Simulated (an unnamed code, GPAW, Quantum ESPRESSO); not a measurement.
# Simulated XPS, UPS and emission spectra of NaScSe2, part 3 of 3

Aim: the valence spectrum of NaScSe2 from He I to hard X-rays, and which orbitals make each feature.

unnamed code, Quantum ESPRESSO 7.5 and GPAW 26.7.0; DFT, PBE, plane-wave PAW, default files, scalar-relativistic (the session's first sound run).

So far. Step 6 (The same cell in Quantum ESPRESSO): At this level the gap is 1.26 eV on the k-mesh of the self-consistent run, which can miss the band edges. Step 9 (Quantum ESPRESSO: bands): The path shows an indirect gap of 1.26 eV (valence top at Γ, conduction bottom at F). The least direct gap is 1.93 eV.

### Step 10. GPAW, plane waves

This step: DFT, PBE, PAW datasets of GPAW, plane waves, scalar-relativistic (GPAW 26.7.0).

GPAW, with its own PAW datasets and plane waves, is a further check on the main run's cell.

File run.py:

```python
import json
import numpy as np
from ase import Atoms
from ase.parallel import paropen
from gpaw import GPAW, PW, FermiDirac, Mixer, MixerDif, setup_paths

atoms = Atoms(['Se', 'Se', 'Sc', 'Na'],
              cell=[[1.95955, 1.131347, 6.90267], [-1.95955, 1.131347, 6.90267], [0.0, -2.262693, 6.90267]],
              scaled_positions=[[0.76042, 0.76042, 0.76042], [0.23958, 0.23958, 0.23958], [0.5, 0.5, 0.5], [0.0, 0.0, 0.0]],
              pbc=(True, True, True))
params = dict(mode=PW(420),
              xc='PBE',
              kpts={'size': (8, 8, 8), 'gamma': True},
              occupations=FermiDirac(0.02),
              nbands=-12,
              maxiter=200,
              txt='gs.txt')
atoms.calc = calc = GPAW(**params)
atoms.get_potential_energy()
ef = calc.get_fermi_level()
nk, ns = len(calc.get_ibz_k_points()), calc.get_number_of_spins()
out = dict(free=atoms.get_potential_energy(force_consistent=True), ef=ef, nel=calc.get_number_of_electrons(), cell=atoms.cell[:], frac=atoms.get_scaled_positions(wrap=False),
           eig=[[calc.get_eigenvalues(k, s) for k in range(nk)] for s in range(ns)], forces=atoms.get_forces(apply_constraint=False))
dense = calc.fixed_density(kpts={'size': (12, 12, 12), 'gamma': True}, txt='dos.txt')
out['eig_dense'] = [[dense.get_eigenvalues(k, s) for k in range(len(dense.get_ibz_k_points()))] for s in range(ns)]
dos = dense.dos(shift_fermi_level=False)
e = ef + np.arange(-28, 12, 0.05)
out['e'], out['dos'] = e - ef, dos.raw_dos(e, width=0.1)
kpts = [[0.0, 0.0, 0.0], [0.041667, 0.041667, 0.041667], [0.083333, 0.083333, 0.083333], [0.125, 0.125, 0.125], ..., [0.0, 0.0, 0.0]]  # list cut here
bands = calc.fixed_density(kpts=kpts, symmetry='off', txt='bands.txt', convergence={'bands': -3})
out['band_e'] = [[bands.get_eigenvalues(k, s) for k in range(len(kpts))] for s in range(ns)]
with paropen('out.json', 'w') as f:
    json.dump(out, f, default=lambda a: a.tolist())
```

The run is started by

```sh
$ OMP_NUM_THREADS=1 mpirun -n 2 gpaw python run.py > run.log
```

This step gave:

```
free energy                  : -19.32 eV
Fermi energy                 : 5.062 eV
gap on the path              : 1.274 eV
least direct gap on the path : 1.939 eV
gap from the DOS mesh        : 1.274 eV
```

The electronic bands at the labelled points (eV, zero at the valence-band maximum; v1 is the highest filled band, c1 the lowest empty one):

| point | v4 | v3 | v2 | v1 | c1 | c2 | c3 | c4 |
| --- | --- | --- | --- | --- | --- | --- | --- | --- |
| Γ | -1.74 | -0.44 | 0.00 | 0.00 | 1.94 | 1.94 | 2.16 | 3.47 |
| halfway | -1.72 | -1.19 | -0.05 | -0.05 | 1.94 | 1.94 | 2.30 | 4.01 |
| T | -1.70 | -1.70 | -0.10 | -0.10 | 1.95 | 1.95 | 2.32 | 4.06 |
| halfway | -1.97 | -1.75 | -1.29 | -0.88 | 2.07 | 2.10 | 2.93 | 3.30 |
| H2 | -2.87 | -2.19 | -1.70 | -1.57 | 2.24 | 2.61 | 2.77 | 3.60 |
| jump to H0 | -2.87 | -2.19 | -1.70 | -1.57 | 2.24 | 2.61 | 2.77 | 3.60 |
| halfway | -2.43 | -1.95 | -1.79 | -1.73 | 2.09 | 2.76 | 2.79 | 3.40 |
| L | -2.22 | -1.79 | -1.72 | -1.17 | 1.55 | 2.78 | 2.91 | 3.96 |
| halfway | -2.25 | -1.69 | -0.77 | -0.68 | 1.76 | 2.59 | 2.63 | 3.33 |
| Γ | -1.74 | -0.44 | 0.00 | 0.00 | 1.94 | 1.94 | 2.16 | 3.47 |
| halfway | -2.57 | -1.83 | -1.22 | -0.82 | 2.11 | 2.44 | 2.81 | 3.16 |
| S0 | -3.04 | -2.17 | -1.72 | -1.60 | 2.25 | 2.66 | 2.73 | 3.56 |
| jump to S2 | -3.04 | -2.17 | -1.72 | -1.60 | 2.25 | 2.66 | 2.73 | 3.56 |
| halfway | -2.08 | -1.95 | -1.59 | -1.45 | 1.73 | 2.72 | 2.80 | 3.72 |
| F | -1.67 | -1.65 | -1.48 | -1.27 | 1.27 | 2.78 | 2.91 | 4.14 |
| halfway | -2.17 | -1.68 | -0.77 | -0.71 | 1.77 | 2.53 | 2.57 | 3.63 |
| Γ | -1.74 | -0.44 | 0.00 | 0.00 | 1.94 | 1.94 | 2.16 | 3.47 |

The DOS has structure finer than the step of the table below, so its rows give means over 1 eV, whole bins alone (the curve runs from -24.0 to 7.22 eV). Peaks (eV: height): -23.2: 31.3, -11.7: 11.7, -3.2: 6.56, -1.7: 9.41, 2.8: 8.79, 3.9: 5.30.

Table of DOS by E, zero at the valence-band maximum; means over each step:

| E (eV) | DOS (states/eV/cell) |
| --- | --- |
| -23 | 6.00 |
| -22 | 0 |
| -21 | 0 |
| -20 | 0 |
| -19 | 0 |
| -18 | 0 |
| -17 | 0 |
| -16 | 0 |
| -15 | 0 |
| -14 | 0 |
| -13 | 0.0659 |
| -12 | 3.75 |
| -11 | 0.179 |
| -10 | 0 |
| -9 | 0 |
| -8 | 0 |
| -7 | 0 |
| -6 | 0 |
| -5 | 0 |
| -4 | 0.965 |
| -3 | 3.21 |
| -2 | 4.62 |
| -1 | 2.84 |
| 0 | 0.360 |
| 1 | 0.174 |
| 2 | 2.80 |
| 3 | 4.10 |
| 4 | 3.01 |
| 5 | 1.10 |
| 6 | 2.40 |

### Step 11. GPAW with atomic orbitals

This step: DFT, PBE, PAW datasets of GPAW, numerical atomic orbitals (LCAO), scalar-relativistic (GPAW 26.7.0).

An atomic-orbital basis pays off in large cells; this run shows what it costs in accuracy.

Changes to run.py since step 10:

```diff
@@ -10,3 +10,3 @@
               pbc=(True, True, True))
-params = dict(mode=PW(420),
+params = dict(mode='lcao',
               xc='PBE',
@@ -16,3 +16,5 @@
               maxiter=200,
-              txt='gs.txt')
+              txt='gs.txt',
+              basis='dzp',
+              h=0.2)
 atoms.calc = calc = GPAW(**params)
@@ -29,3 +31,3 @@
 kpts = [[0.0, 0.0, 0.0], [0.041667, 0.041667, 0.041667], [0.083333, 0.083333, 0.083333], [0.125, 0.125, 0.125], ..., [0.0, 0.0, 0.0]]  # list cut here
-bands = calc.fixed_density(kpts=kpts, symmetry='off', txt='bands.txt', convergence={'bands': -3})
+bands = calc.fixed_density(kpts=kpts, symmetry='off', txt='bands.txt')
 out['band_e'] = [[bands.get_eigenvalues(k, s) for k in range(len(kpts))] for s in range(ns)]
```

Numbers from this step:

```yaml
free_energy: -15.20 eV
fermi_energy: 4.852 eV
gap_on_the_path: 1.252 eV
least_direct_gap_on_the_path: 1.857 eV
gap_from_the_dos_mesh: 1.259 eV
```

Electronic bands along the path, in eV, zero at the valence-band maximum; v1 is the highest filled band, c1 the lowest empty one:

| point | v4 | v3 | v2 | v1 | c1 | c2 | c3 | c4 |
| --- | --- | --- | --- | --- | --- | --- | --- | --- |
| Γ | -1.78 | -0.68 | 0.00 | 0.00 | 1.86 | 1.86 | 2.11 | 3.46 |
| halfway | -1.77 | -1.39 | -0.04 | -0.04 | 1.85 | 1.85 | 2.20 | 3.98 |
| T | -1.75 | -1.75 | -0.09 | -0.09 | 1.85 | 1.85 | 2.21 | 4.01 |
| halfway | -2.07 | -1.79 | -1.36 | -0.98 | 1.98 | 2.06 | 2.86 | 3.25 |
| H2 | -2.94 | -2.27 | -1.89 | -1.72 | 2.21 | 2.53 | 2.68 | 3.53 |
| jump to H0 | -2.94 | -2.27 | -1.89 | -1.72 | 2.21 | 2.53 | 2.68 | 3.53 |
| halfway | -2.56 | -2.06 | -1.92 | -1.85 | 2.01 | 2.70 | 2.71 | 3.33 |
| L | -2.40 | -1.98 | -1.77 | -1.19 | 1.45 | 2.69 | 2.85 | 3.90 |
| halfway | -2.30 | -1.74 | -0.87 | -0.79 | 1.68 | 2.51 | 2.59 | 3.26 |
| Γ | -1.78 | -0.68 | 0.00 | 0.00 | 1.86 | 1.86 | 2.11 | 3.46 |
| halfway | -2.63 | -1.88 | -1.26 | -1.01 | 2.03 | 2.36 | 2.75 | 3.10 |
| S0 | -3.13 | -2.25 | -1.91 | -1.75 | 2.23 | 2.59 | 2.64 | 3.49 |
| jump to S2 | -3.13 | -2.25 | -1.91 | -1.75 | 2.23 | 2.59 | 2.64 | 3.49 |
| halfway | -2.15 | -2.03 | -1.76 | -1.58 | 1.68 | 2.64 | 2.75 | 3.65 |
| F | -1.86 | -1.70 | -1.65 | -1.29 | 1.26 | 2.69 | 2.86 | 4.10 |
| halfway | -2.23 | -1.73 | -0.89 | -0.79 | 1.68 | 2.49 | 2.49 | 3.57 |
| Γ | -1.78 | -0.68 | 0.00 | 0.00 | 1.86 | 1.86 | 2.11 | 3.46 |

The DOS has structure finer than the step of the table below, so its rows give means over 1 eV, whole bins alone (the curve runs from -24 to 7.4 eV). Peaks (eV: height): -23.3: 31.7, -11.7: 11.7, -3.3: 6.04, -1.8: 9.13, 2.7: 7.92, 3.8: 5.42.

Table of DOS by E, zero at the valence-band maximum; means over each step:

E (eV), DOS (states/eV/cell) and a bar:
```
      -23        6.0 ##############################
      -22        0.0 
      -21        0.0 
      -20        0.0 
      -19        0.0 
      -18        0.0 
      -17        0.0 
      -16        0.0 
      -15        0.0 
      -14        0.0 
      -13        0.1 #
      -12        3.8 ###################
      -11        0.1 
      -10        0.0 
       -9        0.0 
       -8        0.0 
       -7        0.0 
       -6        0.0 
       -5        0.0 
       -4        1.3 #######
       -3        3.1 ################
       -2        4.8 ########################
       -1        2.5 #############
        0        0.3 #
        1        0.3 #
        2        3.0 ###############
        3        4.0 ####################
        4        2.8 ##############
        5        1.0 #####
        6        2.3 ############
```

### Step 12. Other settings: basis.xc_grid = 1 and accuracy = "medium"

This step: DFT, PBE, plane-wave PAW, default files, scalar-relativistic; changed: basis.xc_grid = 1, accuracy = "medium" (unnamed code).

Some settings are changed to see whether the read-outs move.

File input.yaml:

```yaml
crystal:
  lattice:
    - [1.9595499654, 1.1313467, 6.90267]
    - [-1.9595499654, 1.1313467, 6.90267]
    - [0.0, -2.2626934, 6.90267]
  atoms:
    - { symbol: Se, position: [0.76042, 0.76042, 0.76042] }
    - { symbol: Se, position: [0.23958, 0.23958, 0.23958] }
    - { symbol: Sc, position: [0.5, 0.5, 0.5] }
    - { symbol: Na, position: [0.0, 0.0, 0.0] }
kpoints:
  mp_grid: { grid: [8, 8, 8] }
scf:
  occupations: { method: fermi_dirac, width: 0.02 }
  n_extra_bands: 12
hamiltonian:
  xc: pbe
  pseudopotentials: { kind: paw }
output:
  forces: true
  stress: true
  dos:
    projected: true
    de: 0.05
    e_range: [-28, 12]
    nscf_kmesh: { grid: [14, 14, 14] }
basis:
  xc_grid: 1
accuracy: medium
```

The run is started by

```sh
$ dft run input.yaml --threads 2 --pin off --max-ram 6144MiB --backend cpu --events-out ev --progress --plain --runs-dir out
```

Run time: 24 s. Hardware: 2 threads; peak memory 0.72 GiB.

This step gave:

* free energy: -14566.7411 eV
* Fermi energy: 7.878 eV
* pressure: 1.004 GPa
* gap on the k-mesh: 1.270 eV
* share of occupied states in no projected shell: 0.0052 of the occupied states in the window

Maxima picked by a test of local sharpness, so broad peaks and shoulders can be missing; peaks within 0.45 eV of a curve's cut are left out. Valence peaks, by row:

| photon energy (eV) | binding energy (eV) | height (% of the maximum within 13 eV) | main shell | its share (%) |
| --- | --- | --- | --- | --- |
| 21.2 | 3.216 | 52.75 | Se 4p | 86.01 |
| 21.2 | 1.716 | 100 | Se 4p | 71.02 |
| 40.8 | 23.22 | 63.67 | Na 2p | 99.93 |
| 40.8 | 11.72 | 13.95 | Sc 3d | 54.12 |
| 40.8 | 3.216 | 34.25 | Sc 3d | 56.01 |
| 40.8 | 1.716 | 100 | Sc 3d | 77.31 |
| 1487 | 23.22 | 34.45 | Na 2p | 99.5 |
| 1487 | 11.72 | 77.94 | Se 4s | 98.39 |
| 1487 | 3.216 | 65.48 | Se 4p | 94.15 |
| 1487 | 1.716 | 100 | Se 4p | 96.5 |
| 9252 | 11.72 | 100 | Se 4s | 99.41 |
| 9252 | 3.216 | 28.69 | Se 4p | 88 |
| 9252 | 1.716 | 41.08 | Se 4p | 96.21 |

Spectra as before, but with a recipe of its own (widths, and in some runs the light), which changes peak heights and what is resolved: Gaussian 0.1 eV, Lorentzian 0.05 eV plus 0.05 times the binding energy, linear light, analyser at 54.7°, Fermi edge at 77 K; some photon energies differ too.

Side by side:

| quantity | this run | base run | difference |
| --- | --- | --- | --- |
| gap on the k-mesh (eV) | 1.2695 | 1.2695 | 9.0e-6 |

The gap on the k-mesh moves by 0.00 eV at most against the base run, so this change doesn't matter for them.

### Step 13. Cross-check between programs

Same cell, functional and SCF mesh; potentials, basis and cutoffs are each program's own. Levels count from each run's own zero. The LCAO run uses a double-zeta polarised basis, which isn't converged: its levels can miss those of plane waves by tenths of an eV or more, filled ones included.

| quantity | unnamed code | QE | GPAW | GPAW LCAO |
| --- | --- | --- | --- | --- |
| gap on the path (eV) | 1.27 | 1.26 | 1.27 | 1.25 |

### Step 14. Outcome

```
least gap on the mesh and the path                           : 1.27 eV
strongest listed peak within 13 eV of the zero, at 1486.7 eV : 1.7 eV binding, mostly Se 4p
strongest listed peak within 13 eV of the zero, at 21.2 eV   : 1.7 eV binding, mostly Se 4p
Sc 3d centre of the filled part                              : -3.04 eV (1.7 states an atom)
PBE (30 s on 2 threads)                                      : gap 1.27 eV, highest Al Kα peak within 13 eV at 1.7 eV (Se 4p)
spin–orbit (7.7 min on 2 threads)                            : gap 1.13 eV, highest Al Kα peak within 13 eV at 11.8 eV (Se 4s)
LDA (29 s on 2 threads)                                      : gap 1.15 eV, highest Al Kα peak within 13 eV at 1.7 eV (Se 4p)
coarse-dos (11 s on 2 threads)                               : gap 1.27 eV on a coarse mesh, an upper bound, highest Al Kα peak within 13 eV at 1.7 eV (Se 4p)
qe                                                           : gap 1.26 eV, highest Al Kα peak within 13 eV at 1.7 eV (Se 4p)
other settings (24 s on 2 threads)                           : gap 1.27 eV, highest Al Kα peak within 13 eV at 1.7 eV (Se 4p)
```

What this shows: NaScSe2 is an insulator or semiconductor at the base level (gap 1.27 eV), and its valence spectrum changes with photon energy as the shells' cross sections do. At 21.2 eV the valence spectrum has its highest listed peaks within 10.2 eV at 1.7 eV (Se 4p) and 3.2 eV (Se 4p). At 1486.7 eV the valence spectrum has its highest listed peaks within 13 eV at 1.7 eV (Se 4p), 3.2 eV (Se 4p) and 11.7 eV (Se 4s). The shell named is the one with most of the intensity, cross sections included, not always the one with most states there. In the main run, from 1486.7 eV towards hard X-rays the Se 4s share grows by 28 points, as its cross section falls more slowly with photon energy than those of the shells it gains on. With spin-orbit coupling on, the gap on the path moves from 1.27 to 1.13 eV. With LDA, the gap on the path moves from 1.27 to 1.15 eV. With coarser mesh for the DOS, the gap stays within 0.02 eV. The plane-wave programs agree on the gap on the path to 0.01 eV. At 21.2 eV the area is led by Se 4p (90 %), at 5950 eV by Se 4s (62 %), a shell that the model's window at 21.2 eV leaves out. These are Kohn–Sham levels; self-energy shifts and satellites are missing. Each run has its own recipe for the spectra (widths, photon energies, in some runs the light), so peak heights and places can differ between runs for that reason too. Semilocal Kohn–Sham gaps are too small as a rule.

[Logs are printed without paths, hosts, clocks, repeated set-up lines and the standing remarks that a program may print on its own settings, such as how far it seeks lower states.]

[Hosts, paths, dates, database ids (printed as entryN), source tags and the programs' standing remarks are cut or masked in the printed files.]

[Maps of the electrostatic potential energy from the unnamed code leave out the sawtooth potential of an applied field or a dipole correction, so their vacuum need not be flat; work functions include it.]

[Peak lists hold at most the 14 tallest peaks of each spectrum; further lines can be left out.]
